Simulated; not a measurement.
# Screening in InAgTe2 (I-42d), part 2 of 2

Aim: the electronic dielectric constant of InAgTe2 (I-42d) by perturbation theory, a sum over states and the RPA step of G0W0.

Linear response on PBE, plane waves, PAW. Known limits of the many-body steps: not at the basis limit; model gap, bands may invert with spin-orbit coupling; screening runs away on this mesh; d shell near the gap, gap tends to lie low; no spin-orbit coupling; coarse k mesh.

So far. Step 2 (Response to a homogeneous field): One over ε∞ averages 0.08, well under the quarter of exact exchange in PBE0, which by this rule of thumb may open the gap too far. Step 3 (Independent-particle spectrum): The sum gives ε∞ = 13.36 and 14.10 without local fields.

In doubt: one-shot GW on d or f shells is unsure (step 4), so the values of those runs are not to be relied on; the program warns that the response may not be converged on this k-mesh (step 2), which bears on dielectric and field responses.

## Step 3: Independent-particle spectrum (continued)

Level of this step: independent-particle optics on PBE, plane waves, PAW.

The loss function has structure finer than the step of the table below, so its rows give means over 1 eV, whole bins alone (the curve runs from 0 to 25 eV). Peaks (eV: height): xx=yy 13.4: 1.65; zz 11.9: 1.43, 13.4: 1.73.

Independent particles, no local fields, Gaussian width 0.2 eV. Table of loss function by photon energy; means over each step:

```
photon energy (eV)   xx=yy      zz
                 1  0.0160  0.0174
                 2  0.0551  0.0606
                 3  0.0643  0.0540
                 4  0.0619  0.0998
                 5   0.109  0.0959
                 6   0.139   0.129
                 7   0.193   0.207
                 8   0.265   0.265
                 9   0.341   0.301
                10   0.504   0.475
                11   0.954   0.942
                12    1.35    1.34
                13    1.47    1.40
                14    1.55    1.60
                15    1.50    1.47
                16    1.25    1.29
                17   0.983   0.938
                18   0.866   0.877
                19   0.842   0.896
                20   0.817   0.824
                21   0.651   0.633
                22   0.489   0.483
                23   0.433   0.440
                24   0.361   0.357
```

## Step 4: RPA screening from the G0W0 run

Now the one-shot GW correction: screening in the RPA, then the self-energy of the levels asked for.

This step: G0W0 on PBE, plane waves, PAW.

File input.yaml:

```yaml
crystal:
  lattice:
    - [-3.2336, 3.2336, 6.31655]
    - [3.2336, -3.2336, 6.31655]
    - [3.2336, 3.2336, -6.31655]
  atoms:
    - { symbol: In, position: [0.5, 0.5, 0.0] }
    - { symbol: In, position: [0.25, 0.75, 0.5] }
    - { symbol: Ag, position: [0.0, 0.0, 0.0] }
    - { symbol: Ag, position: [0.75, 0.25, 0.5] }
    - { symbol: Te, position: [0.375, 0.3681084196, 0.4931084196] }
    - { symbol: Te, position: [0.6318915804, 0.125, 1.0068915804] }
    - { symbol: Te, position: [0.875, 0.8818915804, 0.5068915804] }
    - { symbol: Te, position: [0.1181084196, 0.625, -0.0068915804] }
kpoints:
  mp_grid: { grid: [4, 4, 4] }
hamiltonian:
  xc: pbe
scf:
  occupations: { method: fixed }
gw:
  n_empty_bands: 993
  ecut_chi: 140.0
  qp_bands: [v2, c2]
  qp_kpoints: band_edges
  screening: { model: contour_deformation }
```

The run is started by

```bash
$ dft run input.yaml --threads 24 --pin off --max-ram 82944MiB --backend cuda --events-out ev --progress --plain --runs-dir out --devices 1 --max-vram 78GiB
```

Numbers of over 12 decimals in the logs are rounded to 6 here.

What it wrote:

```text
GPUs: using 1 of 1 available (devices: 1).
[...]
Crystal: 8 atoms, lattice volume = 264.188 Å³
Basis set: ecut = 420 eV, 5149 PW (Γ)
Bands: 77, of which v1, the nominal top of the filled ones, is band 64 counted from 1 (63 counted from 0)
Symmetry: 8 space group operations
[...]
k-points: 13 of 64 (time reversal used)
[...]
1    66      9.6632    -9.9722    -3.7115   -13.6782  0.7169     9.6578     9.6578  root
[...]
12    63      6.7502   -19.0658     2.2283   -16.3389  0.6940     6.2007     6.2516  root
    12    64      6.7502   -19.0658     2.2283   -16.3389  0.6940     6.2007     6.2516  root
    12    65      9.3339   -10.7957    -3.4444   -14.2169  0.7183     9.3108     9.3107  root
    12    66      9.3339   -10.7957    -3.4444   -14.2169  0.7183     9.3108     9.3107  root
[key lines of the parts left out:]
SCF converged after 7 iterations
Free energy (F): -54298.813617 eV
Fermi energy:    7.811645 eV
```

The job ended after 86 s (1 × NVIDIA GB200 (shared by 2 runs) with 24 threads of Arm Neoverse V2, shared host; peak memory 5.2 GiB).

This step gave:

| Quantity | Value |
| --- | --- |
| bands summed | 1057 |
| RPA ε∞ on this mesh (eigenvalues) | 75.60, 75.60, 297.8 |
| plane waves in the screening matrix | 1009 |
| G0W0 gap on the mesh | 0.5630 eV |
| k of the valence top | 0, 0, 0 |
| k of the conduction bottom | 0, 0, 0 |
| starting gap on the mesh | 0.1673 eV |
| least direct G0W0 gap on the computed points | 0.5630 eV |

The gap on the mesh goes from 0.17 eV to 0.56 eV, a correction of +0.40 eV. Between the two edge states, bare exchange in place of the xc potential would open the gap by 5.37 eV, and correlation takes back 4.98 eV.

Mean over the mesh in bins of 0.25 1/Å. Table of static inverse dielectric function, diagonal by length of q+G:

```
length of q+G (Å⁻¹)  static inverse dielectric function, diagonal
               0.29                                         0.135
               0.52                                         0.201
               0.76                                         0.281
               1.01                                         0.365
               1.27                                         0.451
               1.51                                         0.528
               1.76                                         0.600
               2.01                                         0.662
               2.25                                         0.713
               2.50                                         0.756
               2.75                                         0.794
               3.00                                         0.827
               3.25                                         0.857
               3.50                                         0.882
               3.75                                         0.903
               4.00                                         0.920
               4.25                                         0.934
               4.50                                         0.945
               4.75                                         0.954
               5.00                                         0.962
               5.25                                         0.969
               5.50                                         0.974
               5.75                                         0.979
               5.97                                         0.982
```

## Step 5: The values together

Times are wall times on 1 × NVIDIA GB200 (shared by 2 runs) with 24 threads of Arm Neoverse V2, shared host, good to a factor of about two.

```
                                          method                             mesh  ε∞, low  middle    high    mean  time
perturbation theory (local fields and xc kernel)  6×6×6 (response on 1200 points)    11.92   12.21   12.21   12.11  40 s
               sum over states (no local fields)                            6×6×6    13.36   13.36   14.10   13.61  42 s
           RPA with local fields, on the GW mesh                            4×4×4    75.60   75.60  297.83  149.68  86 s
```

## Step 6: What came out

```
perturbation theory (local fields and xc kernel) : 11.92, 12.21, 12.21
sum over states (no local fields)                : 13.36, 13.36, 14.10
RPA with local fields, on the GW mesh            : 75.60, 75.60, 297.83
```

Mean Born effective charge: In1 2.75, Ag3 1.17, Te5 -1.96 e. Distinct peaks of the ε₂ (xx=yy) stand at 1.9 and 4.3 eV; the one at 4.3 eV is strongest. The loss function (xx=yy) has its highest peak at 13.4 eV. The sum without local fields gives 13.61 in the mean against 12.11 by perturbation theory; local fields lower ε∞ and the xc kernel gives part of it back, though the sum also carries the error of its own mesh. The RPA values on the 4×4×4 mesh average 12.36 times those of perturbation theory (means 149.68 and 12.11, which can hide unlike anisotropies). Without the xc kernel RPA should lie a little lower; it lies higher here. Perturbation theory sums its response on a denser mesh of its own, so the coarser sum of the GW run is the likely cause. Ions are clamped, so the lattice part of the static constant is not in these numbers.

[Paths, hosts, dates, memory and timing lines, banners, echoed tables and standing remarks are left out of the program output.]

[Logs are printed without paths, hosts, clocks, repeated set-up lines and the standing remarks that a program may print on its own settings, such as how far it seeks lower states.]

[Runs of the session that timed out or met a known fault of the program may be left out.]

[Cells called generated may have been cut or substituted from an entry of the Crystallography Open Database or the Materials Project.]

[Hosts, paths, dates, database ids (printed as entryN), source tags and the programs' standing remarks are cut or masked in the printed files.]
